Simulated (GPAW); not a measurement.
# KF (Carobbiite): changed settings of a GW run in GPAW

What do changed inputs do to GW on KF (Carobbiite)?

Program: GPAW 26.7.0. Level of theory: PBE and many-body steps on it, plane waves. Results are calculated unless marked as measured.

## (1) The structure

Symmetry: Fm-3m, No. 225, cubic system. The conventional cell has a = 5.344 Å, b = 5.344 Å, c = 5.344 Å, α = 90.00°, β = 90.00°, γ = 90.00°. Nearest to K lie 6 F at 2.67 Å. Nearest to F lie 6 K at 2.67 Å. Farther neighbours and most contacts between anions are not listed.

As a file:

```cif
data_structure
_symmetry_space_group_name_H-M 'P 1'
_symmetry_Int_Tables_number 1
_cell_length_a 3.7786
_cell_length_b 3.7786
_cell_length_c 3.7786
_cell_angle_alpha 60.000
_cell_angle_beta 60.000
_cell_angle_gamma 60.000
_cell_volume 38.15
loop_
_atom_site_label
_atom_site_type_symbol
_atom_site_fract_x
_atom_site_fract_y
_atom_site_fract_z
_atom_site_occupancy
K1 K 0.00000 0.00000 0.00000 1
F2 F 0.50000 0.50000 0.50000 1
```

The cell and positions come from the Crystallography Open Database and are kept as given unless a step says otherwise.

## (2) Base

This step: GPAW 26.7.0; G0W0 on PBE, plane waves, PAW.

Now the one-shot GW correction: screening in the RPA, then the self-energy of the levels asked for.

The input, run.py:

```python
import json
import numpy as np
from gpaw.mpi import world
from gpaw.response.g0w0 import G0W0

gw = G0W0('full.gpw',
    filename='gw',
    kpts=[0],
    bands=(6, 10),
    ecut=100,
    nbands=86,
    integrate_gamma='WS',
    ppa=True)
gw.calculate()
res = {mode: {k: v for k, v in r.items() if k != 'sigma_eskwn'}
       for mode, r in gw.all_results.items()}

if world.rank == 0:
    with open('result.json', 'w') as f:
        json.dump(res, f, default=lambda x: x.tolist())
```

The run is started by

```
$ mpirun -n 4 gpaw python run.py
```

Numbers of over 12 decimals in the logs are rounded to 6 here.

Log:

```text
Using integrator: PointIntegrator
FrequencyGridDescriptor(from 0.000+0.000j to 0.000+27.211j eV, 2 points)
Nonperiodic BCs:  [False False False]
Using integrator: PointIntegrator
FrequencyGridDescriptor(from 0.000+0.000j to 0.000+27.211j eV, 2 points)
Nonperiodic BCs:  [False False False]
  ___  _ _ _
 |   || | | |
 | | || | | |
 |__ ||_____|
 |___|

BZ k-points: Symmetries present (total): 48

  [... matrices ...]
216 k-points: 6 x 6 x 6 Monkhorst-Pack grid + [1/12,1/12,1/12]
16 k-points in the irreducible part of the Brillouin zone
       k-points in crystal coordinates                weights
   0:     0.00000000    0.00000000    0.00000000          1/216
   1:     0.16666667    0.16666667    0.00000000          6/216
   2:     0.16666667    0.16666667    0.16666667          8/216
   3:     0.33333333    0.16666667    0.16666667         12/216
   4:     0.33333333    0.33333333   -0.33333333         12/216
   5:     0.33333333    0.33333333    0.00000000          6/216
   6:     0.33333333    0.33333333    0.16666667         24/216
   7:     0.33333333    0.33333333    0.33333333          8/216
   8:     0.50000000    0.33333333   -0.33333333         24/216
   9:     0.50000000    0.33333333   -0.16666667         12/216
          ...
  15:     0.50000000    0.50000000    0.50000000          4/216

Distributing spins, k-points and bands (1 x 1 x 4) over 4 processes
Number of blocks: 1

Quasi particle states:
k-points (IBZ indices): [0]
Band range: (6, 10)
  [... matrices ...]
Computational parameters:
Plane wave cut-off: 100 eV
Number of bands: 86
Coulomb cutoff: None
Broadening: 0.1 eV

fxc modes: GW
Kernel: RPA
Using Godby-Needs plasmon-pole approximation:
  Fitting energy: i*E0, E0 = 1.000 Hartree
Summing all q:

Calculating screened Coulomb potential
No Coulomb truncation
FrequencyGridDescriptor(from 0.000+0.000j to 0.000+27.211j eV, 2 points)
Removing empty qpoint cache files...

Calculating chi0 body with:
    Ground state adapter containing:
    Number of spins: 1
    Number of kpoints: 216
    Number of irreducible kpoints: 16
    Number of completely occupied states: 8
    Number of partially occupied states: 8
    Occupied states memory: 1.6875 M / cpu

    Linear response parametrization:
    q_c: [1.3877787807814457e-17, 1.3877787807814457e-17, 1.3877787807814457e-17]
    Number of frequency points: 2
    Planewave cutoff: 100.0
    Number of bands: 86
    Number of planewaves: 65
    Broadening (eta): 1e-06
    comm.size: 4
    kncomm.size: 4
    blockcomm.size: 1

    Memory estimate of potentially large arrays:
        chi0_wGG: 0.128937 M / cpu
Integrating chi0 body.

Symmetries of q_c:
    Direct symmetries (Uq -> q): 48
    Indirect symmetries (TUq -> q): 0
In total 48 allowed symmetries.

  [... matrices ...]
16 groups of equivalent kpoints. 92.592593% reduction.

Integral kind: response function
Integrating chi0 head and wings.

Symmetries of q_c:
    Direct symmetries (Uq -> q): 48
    Indirect symmetries (TUq -> q): 0
In total 48 allowed symmetries.

  [... matrices ...]
16 groups of equivalent kpoints. 92.592593% reduction.

Integral kind: response function wings

Calculating chi0 body with:
    Ground state adapter containing:
    Number of spins: 1
    Number of kpoints: 216
    Number of irreducible kpoints: 16
    Number of completely occupied states: 8
    Number of partially occupied states: 8
[... the further q-points ...]

Results:
f:      Occupation numbers
eps:     KS-eigenvalues [eV]
vxc:     KS vxc [eV]
exx:     Exact exchange [eV]
sigma:   Self-energies [eV]
dsigma:  Self-energy derivatives
Z:       Renormalization factors
qp:      QP-energies [eV]

k-point 0 (0): (0.000, 0.000, 0.000)                GW
band       f     eps     vxc     exx   sigma  dsigma       Z      qp
                                                                   GW
   6   1.000  -0.351 -23.011 -30.632   4.782  -0.234   0.811  -2.653
   7   1.000  -0.351 -23.011 -30.632   4.782  -0.234   0.811  -2.653
   8   0.000   5.830  -8.812  -4.829  -2.816  -0.110   0.901   6.881
   9   0.000  10.304 -11.318  -5.387  -2.991  -0.117   0.895  12.936
```

It took 2 min on 4 MPI ranks of Intel Xeon Platinum 8488C (Sapphire Rapids), shared host; peak memory 1.4 GiB.

This step gave:

```
G0W0 gap on the points computed              : 9.534 eV
least direct G0W0 gap on the computed points : 9.534 eV
Z at the valence top                         : 0.8107
Z at the conduction bottom                   : 0.9011
starting gap on the mesh                     : 6.182 eV
k of the valence top                         : 0, 0, 0
k of the conduction bottom                   : 0, 0, 0
```

The gap on the mesh goes from 6.18 eV to 9.53 eV, a correction of +3.35 eV.

## (3) Fit frequency of the plasmon pole

Edit run.py of step 2 so:

```diff
@@ -12,3 +12,4 @@
     integrate_gamma='WS',
-    ppa=True)
+    ppa=True,
+    E0=50.0)
 gw.calculate()
```

The run is started by

```
$ mpirun -n 4 gpaw python run.py
```

Log:

```text
Using integrator: PointIntegrator
FrequencyGridDescriptor(from 0.000+0.000j to 0.000+50.000j eV, 2 points)
Nonperiodic BCs:  [False False False]
Using integrator: PointIntegrator
FrequencyGridDescriptor(from 0.000+0.000j to 0.000+50.000j eV, 2 points)
Nonperiodic BCs:  [False False False]
  ___  _ _ _
 |   || | | |
 | | || | | |
 |__ ||_____|
 |___|

BZ k-points: Symmetries present (total): 48

  [... matrices ...]
216 k-points: 6 x 6 x 6 Monkhorst-Pack grid + [1/12,1/12,1/12]
16 k-points in the irreducible part of the Brillouin zone
       k-points in crystal coordinates                weights
   0:     0.00000000    0.00000000    0.00000000          1/216
   1:     0.16666667    0.16666667    0.00000000          6/216
   2:     0.16666667    0.16666667    0.16666667          8/216
[...]
9:     0.50000000    0.33333333   -0.16666667         12/216
          ...
  15:     0.50000000    0.50000000    0.50000000          4/216

Distributing spins, k-points and bands (1 x 1 x 4) over 4 processes
Number of blocks: 1

Quasi particle states:
k-points (IBZ indices): [0]
Band range: (6, 10)
  [... matrices ...]
Computational parameters:
Plane wave cut-off: 100 eV
Number of bands: 86
Coulomb cutoff: None
Broadening: 0.1 eV

fxc modes: GW
Kernel: RPA
Using Godby-Needs plasmon-pole approximation:
  Fitting energy: i*E0, E0 = 1.837 Hartree
Summing all q:

Calculating screened Coulomb potential
No Coulomb truncation
FrequencyGridDescriptor(from 0.000+0.000j to 0.000+50.000j eV, 2 points)
Removing empty qpoint cache files...

Calculating chi0 body with:
    Ground state adapter containing:
    Number of spins: 1
    Number of kpoints: 216
    Number of irreducible kpoints: 16
    Number of completely occupied states: 8
    Number of partially occupied states: 8
    Occupied states memory: 1.6875 M / cpu

    Linear response parametrization:
    q_c: [1.3877787807814457e-17, 1.3877787807814457e-17, 1.3877787807814457e-17]
    Number of frequency points: 2
    Planewave cutoff: 100.0
    Number of bands: 86
    Number of planewaves: 65
    Broadening (eta): 1e-06
    comm.size: 4
    kncomm.size: 4
    blockcomm.size: 1

    Memory estimate of potentially large arrays:
        chi0_wGG: 0.128937 M / cpu
Integrating chi0 body.

Symmetries of q_c:
    Direct symmetries (Uq -> q): 48
    Indirect symmetries (TUq -> q): 0
In total 48 allowed symmetries.

  [... matrices ...]
16 groups of equivalent kpoints. 92.592593% reduction.

Integral kind: response function
Integrating chi0 head and wings.

Symmetries of q_c:
    Direct symmetries (Uq -> q): 48
    Indirect symmetries (TUq -> q): 0
In total 48 allowed symmetries.

  [... matrices ...]
16 groups of equivalent kpoints. 92.592593% reduction.

Integral kind: response function wings

Calculating chi0 body with:
    Ground state adapter containing:
    Number of spins: 1
    Number of kpoints: 216
    Number of irreducible kpoints: 16
    Number of completely occupied states: 8
    Number of partially occupied states: 8
[... the further q-points ...]

Results:
f:      Occupation numbers
eps:     KS-eigenvalues [eV]
vxc:     KS vxc [eV]
exx:     Exact exchange [eV]
sigma:   Self-energies [eV]
dsigma:  Self-energy derivatives
Z:       Renormalization factors
qp:      QP-energies [eV]

k-point 0 (0): (0.000, 0.000, 0.000)                GW
band       f     eps     vxc     exx   sigma  dsigma       Z      qp
                                                                   GW
   6   1.000  -0.351 -23.011 -30.632   4.771  -0.232   0.812  -2.665
   7   1.000  -0.351 -23.011 -30.632   4.771  -0.232   0.812  -2.665
   8   0.000   5.830  -8.812  -4.829  -2.852  -0.102   0.908   6.857
   9   0.000  10.304 -11.318  -5.387  -3.043  -0.107   0.903  12.913
```

The job ended after 2.5 min (4 MPI ranks; peak memory 1.4 GiB; 9.6 min of CPU time).

This step gave:

- G0W0 gap on the points computed: 9.522 eV
- least direct G0W0 gap on the computed points: 9.522 eV
- Z at the valence top: 0.8117
- Z at the conduction bottom: 0.9077
- starting gap on the mesh: 6.182 eV
- k of the valence top: 0, 0, 0
- k of the conduction bottom: 0, 0, 0

Against G0W0 in GPAW (6×6×6 mesh, 86 bands, screening to 100 eV, Godby-Needs plasmon pole), the gap moves by −0.012 eV.

## (4) Treatment of q = 0

Edit run.py of step 3 so:

```diff
@@ -11,5 +11,4 @@
     nbands=86,
-    integrate_gamma='WS',
-    ppa=True,
-    E0=50.0)
+    integrate_gamma='reciprocal',
+    ppa=True)
 gw.calculate()
```

The run is started by

```
$ mpirun -n 4 gpaw python run.py
```

Log:

```text
Using integrator: PointIntegrator
FrequencyGridDescriptor(from 0.000+0.000j to 0.000+27.211j eV, 2 points)
Nonperiodic BCs:  [False False False]
Using integrator: PointIntegrator
FrequencyGridDescriptor(from 0.000+0.000j to 0.000+27.211j eV, 2 points)
Nonperiodic BCs:  [False False False]
  ___  _ _ _
 |   || | | |
 | | || | | |
 |__ ||_____|
 |___|

BZ k-points: Symmetries present (total): 48

  [... matrices ...]
216 k-points: 6 x 6 x 6 Monkhorst-Pack grid + [1/12,1/12,1/12]
16 k-points in the irreducible part of the Brillouin zone
[...]
Results:
f:      Occupation numbers
eps:     KS-eigenvalues [eV]
vxc:     KS vxc [eV]
exx:     Exact exchange [eV]
sigma:   Self-energies [eV]
dsigma:  Self-energy derivatives
Z:       Renormalization factors
qp:      QP-energies [eV]

k-point 0 (0): (0.000, 0.000, 0.000)                GW
band       f     eps     vxc     exx   sigma  dsigma       Z      qp
                                                                   GW
   6   1.000  -0.351 -23.011 -30.632   4.665  -0.229   0.814  -2.758
   7   1.000  -0.351 -23.011 -30.632   4.665  -0.229   0.814  -2.758
   8   0.000   5.830  -8.812  -4.829  -2.704  -0.105   0.905   6.987
   9   0.000  10.304 -11.318  -5.387  -2.874  -0.113   0.899  13.052
```

Run time: 2.6 min. Hardware: 4 MPI ranks; peak memory 1.4 GiB.

Numbers from this step:

```
G0W0 gap on the points computed              : 9.745 eV
least direct G0W0 gap on the computed points : 9.745 eV
starting gap on the mesh                     : 6.182 eV
k of the valence top                         : 0, 0, 0
k of the conduction bottom                   : 0, 0, 0
```

Against G0W0 in GPAW (6×6×6 mesh, 86 bands, screening to 100 eV, Godby-Needs plasmon pole), the gap moves by +0.211 eV.

## (5) Low response cutoff

Edit run.py of step 4 so:

```diff
@@ -9,5 +9,5 @@
     bands=(6, 10),
-    ecut=100,
+    ecut=20,
     nbands=86,
-    integrate_gamma='reciprocal',
+    integrate_gamma='WS',
     ppa=True)
```

The run is started by

```
$ mpirun -n 4 gpaw python run.py
```

Log:

```text
Using integrator: PointIntegrator
FrequencyGridDescriptor(from 0.000+0.000j to 0.000+27.211j eV, 2 points)
Nonperiodic BCs:  [False False False]
Using integrator: PointIntegrator
FrequencyGridDescriptor(from 0.000+0.000j to 0.000+27.211j eV, 2 points)
Nonperiodic BCs:  [False False False]
  ___  _ _ _
 |   || | | |
 | | || | | |
 |__ ||_____|
 |___|

BZ k-points: Symmetries present (total): 48

  [... matrices ...]
216 k-points: 6 x 6 x 6 Monkhorst-Pack grid + [1/12,1/12,1/12]
16 k-points in the irreducible part of the Brillouin zone
       k-points in crystal coordinates                weights
   0:     0.00000000    0.00000000    0.00000000          1/216
   1:     0.16666667    0.16666667    0.00000000          6/216
   2:     0.16666667    0.16666667    0.16666667          8/216
[...]
9:     0.50000000    0.33333333   -0.16666667         12/216
          ...
  15:     0.50000000    0.50000000    0.50000000          4/216

Distributing spins, k-points and bands (1 x 1 x 4) over 4 processes
Number of blocks: 1

Quasi particle states:
k-points (IBZ indices): [0]
Band range: (6, 10)
  [... matrices ...]
Computational parameters:
Plane wave cut-off: 20 eV
Number of bands: 86
Coulomb cutoff: None
Broadening: 0.1 eV

fxc modes: GW
Kernel: RPA
Using Godby-Needs plasmon-pole approximation:
  Fitting energy: i*E0, E0 = 1.000 Hartree
Summing all q:

Calculating screened Coulomb potential
No Coulomb truncation
FrequencyGridDescriptor(from 0.000+0.000j to 0.000+27.211j eV, 2 points)
Removing empty qpoint cache files...

Calculating chi0 body with:
    Ground state adapter containing:
    Number of spins: 1
    Number of kpoints: 216
    Number of irreducible kpoints: 16
    Number of completely occupied states: 8
    Number of partially occupied states: 8
    Occupied states memory: 1.6875 M / cpu

    Linear response parametrization:
    q_c: [1.3877787807814457e-17, 1.3877787807814457e-17, 1.3877787807814457e-17]
    Number of frequency points: 2
    Planewave cutoff: 20.0
    Number of bands: 86
    Number of planewaves: 9
    Broadening (eta): 1e-06
    comm.size: 4
    kncomm.size: 4
    blockcomm.size: 1

    Memory estimate of potentially large arrays:
        chi0_wGG: 0.00247192 M / cpu
Integrating chi0 body.

Symmetries of q_c:
    Direct symmetries (Uq -> q): 48
    Indirect symmetries (TUq -> q): 0
In total 48 allowed symmetries.

  [... matrices ...]
16 groups of equivalent kpoints. 92.592593% reduction.

Integral kind: response function
Integrating chi0 head and wings.

Symmetries of q_c:
    Direct symmetries (Uq -> q): 48
    Indirect symmetries (TUq -> q): 0
In total 48 allowed symmetries.

  [... matrices ...]
16 groups of equivalent kpoints. 92.592593% reduction.

Integral kind: response function wings

Calculating chi0 body with:
    Ground state adapter containing:
    Number of spins: 1
    Number of kpoints: 216
    Number of irreducible kpoints: 16
    Number of completely occupied states: 8
    Number of partially occupied states: 8
[... the further q-points ...]

Results:
f:      Occupation numbers
eps:     KS-eigenvalues [eV]
vxc:     KS vxc [eV]
exx:     Exact exchange [eV]
sigma:   Self-energies [eV]
dsigma:  Self-energy derivatives
Z:       Renormalization factors
qp:      QP-energies [eV]

k-point 0 (0): (0.000, 0.000, 0.000)                GW
band       f     eps     vxc     exx   sigma  dsigma       Z      qp
                                                                   GW
   6   1.000  -0.351 -23.011 -30.632   3.341  -0.166   0.858  -4.024
   7   1.000  -0.351 -23.011 -30.632   3.341  -0.166   0.858  -4.024
   8   0.000   5.830  -8.812  -4.829  -3.085  -0.115   0.897   6.636
   9   0.000  10.304 -11.318  -5.387  -2.953  -0.116   0.896  12.973
```

Elapsed: 2.2 min, on 4 MPI ranks; peak memory 1.4 GiB; 8.5 min of CPU time.

Numbers from this step:

| Property | Result |
| --- | --- |
| G0W0 gap on the points computed | 10.66 eV |
| least direct G0W0 gap on the computed points | 10.66 eV |
| Z at the valence top | 0.8580 |
| Z at the conduction bottom | 0.8972 |
| starting gap on the mesh | 6.182 eV |
| k of the valence top | 0, 0, 0 |
| k of the conduction bottom | 0, 0, 0 |

## (6) Fewer bands

Edit run.py of step 5 so:

```diff
@@ -9,4 +9,4 @@
     bands=(6, 10),
-    ecut=20,
-    nbands=86,
+    ecut=100,
+    nbands=18,
     integrate_gamma='WS',
```

The run is started by

```
$ mpirun -n 4 gpaw python run.py
```

Log:

```text
Using integrator: PointIntegrator
FrequencyGridDescriptor(from 0.000+0.000j to 0.000+27.211j eV, 2 points)
Nonperiodic BCs:  [False False False]
Using integrator: PointIntegrator
FrequencyGridDescriptor(from 0.000+0.000j to 0.000+27.211j eV, 2 points)
Nonperiodic BCs:  [False False False]
  ___  _ _ _
 |   || | | |
 | | || | | |
 |__ ||_____|
 |___|

BZ k-points: Symmetries present (total): 48

  [... matrices ...]
216 k-points: 6 x 6 x 6 Monkhorst-Pack grid + [1/12,1/12,1/12]
16 k-points in the irreducible part of the Brillouin zone
       k-points in crystal coordinates                weights
   0:     0.00000000    0.00000000    0.00000000          1/216
   1:     0.16666667    0.16666667    0.00000000          6/216
   2:     0.16666667    0.16666667    0.16666667          8/216
[...]
9:     0.50000000    0.33333333   -0.16666667         12/216
          ...
  15:     0.50000000    0.50000000    0.50000000          4/216

Distributing spins, k-points and bands (1 x 1 x 4) over 4 processes
Number of blocks: 1

Quasi particle states:
k-points (IBZ indices): [0]
Band range: (6, 10)
  [... matrices ...]
Computational parameters:
Plane wave cut-off: 100 eV
Number of bands: 18
Coulomb cutoff: None
Broadening: 0.1 eV

fxc modes: GW
Kernel: RPA
Using Godby-Needs plasmon-pole approximation:
  Fitting energy: i*E0, E0 = 1.000 Hartree
Summing all q:

Calculating screened Coulomb potential
No Coulomb truncation
FrequencyGridDescriptor(from 0.000+0.000j to 0.000+27.211j eV, 2 points)
Removing empty qpoint cache files...

Calculating chi0 body with:
    Ground state adapter containing:
    Number of spins: 1
    Number of kpoints: 216
    Number of irreducible kpoints: 16
    Number of completely occupied states: 8
    Number of partially occupied states: 8
    Occupied states memory: 1.6875 M / cpu

    Linear response parametrization:
    q_c: [1.3877787807814457e-17, 1.3877787807814457e-17, 1.3877787807814457e-17]
    Number of frequency points: 2
    Planewave cutoff: 100.0
    Number of bands: 18
    Number of planewaves: 65
    Broadening (eta): 1e-06
    comm.size: 4
    kncomm.size: 4
    blockcomm.size: 1

    Memory estimate of potentially large arrays:
        chi0_wGG: 0.128937 M / cpu
Integrating chi0 body.

Symmetries of q_c:
    Direct symmetries (Uq -> q): 48
    Indirect symmetries (TUq -> q): 0
In total 48 allowed symmetries.

  [... matrices ...]
16 groups of equivalent kpoints. 92.592593% reduction.

Integral kind: response function
Integrating chi0 head and wings.

Symmetries of q_c:
    Direct symmetries (Uq -> q): 48
    Indirect symmetries (TUq -> q): 0
In total 48 allowed symmetries.

  [... matrices ...]
16 groups of equivalent kpoints. 92.592593% reduction.

Integral kind: response function wings

Calculating chi0 body with:
    Ground state adapter containing:
    Number of spins: 1
    Number of kpoints: 216
    Number of irreducible kpoints: 16
    Number of completely occupied states: 8
    Number of partially occupied states: 8
[... the further q-points ...]

Results:
f:      Occupation numbers
eps:     KS-eigenvalues [eV]
vxc:     KS vxc [eV]
exx:     Exact exchange [eV]
sigma:   Self-energies [eV]
dsigma:  Self-energy derivatives
Z:       Renormalization factors
qp:      QP-energies [eV]

k-point 0 (0): (0.000, 0.000, 0.000)                GW
band       f     eps     vxc     exx   sigma  dsigma       Z      qp
                                                                   GW
   6   1.000  -0.351 -23.011 -30.632   5.095  -0.254   0.797  -2.366
   7   1.000  -0.351 -23.011 -30.632   5.095  -0.254   0.797  -2.366
   8   0.000   5.830  -8.812  -4.829  -2.073  -0.101   0.908   7.564
   9   0.000  10.304 -11.318  -5.387  -1.859  -0.106   0.904  13.985
```

The job ended after 41 s (4 MPI ranks; peak memory 1.4 GiB; 2.6 min of CPU time).

This step gave:

```yaml
g0w0_gap_on_the_points_computed: 9.930 eV
least_direct_g0w0_gap_on_the_computed_points: 9.930 eV
z_at_the_valence_top: 0.7972
z_at_the_conduction_bottom: 0.9079
starting_gap_on_the_mesh: 6.182 eV
k_of_the_valence_top: 0, 0, 0
k_of_the_conduction_bottom: 0, 0, 0
```

(Part 1 of 2 ends here.)

[Paths, hosts, dates, memory and timing lines, banners, echoed tables and standing remarks are left out of the program output.]

[Logs are printed without paths, hosts, clocks, repeated set-up lines and the standing remarks that a program may print on its own settings, such as how far it seeks lower states.]

[Runs of the session that timed out or met a known fault of the program may be left out.]

[Hosts, paths, dates, database ids (printed as entryN), source tags and the programs' standing remarks are cut or masked in the printed files.]
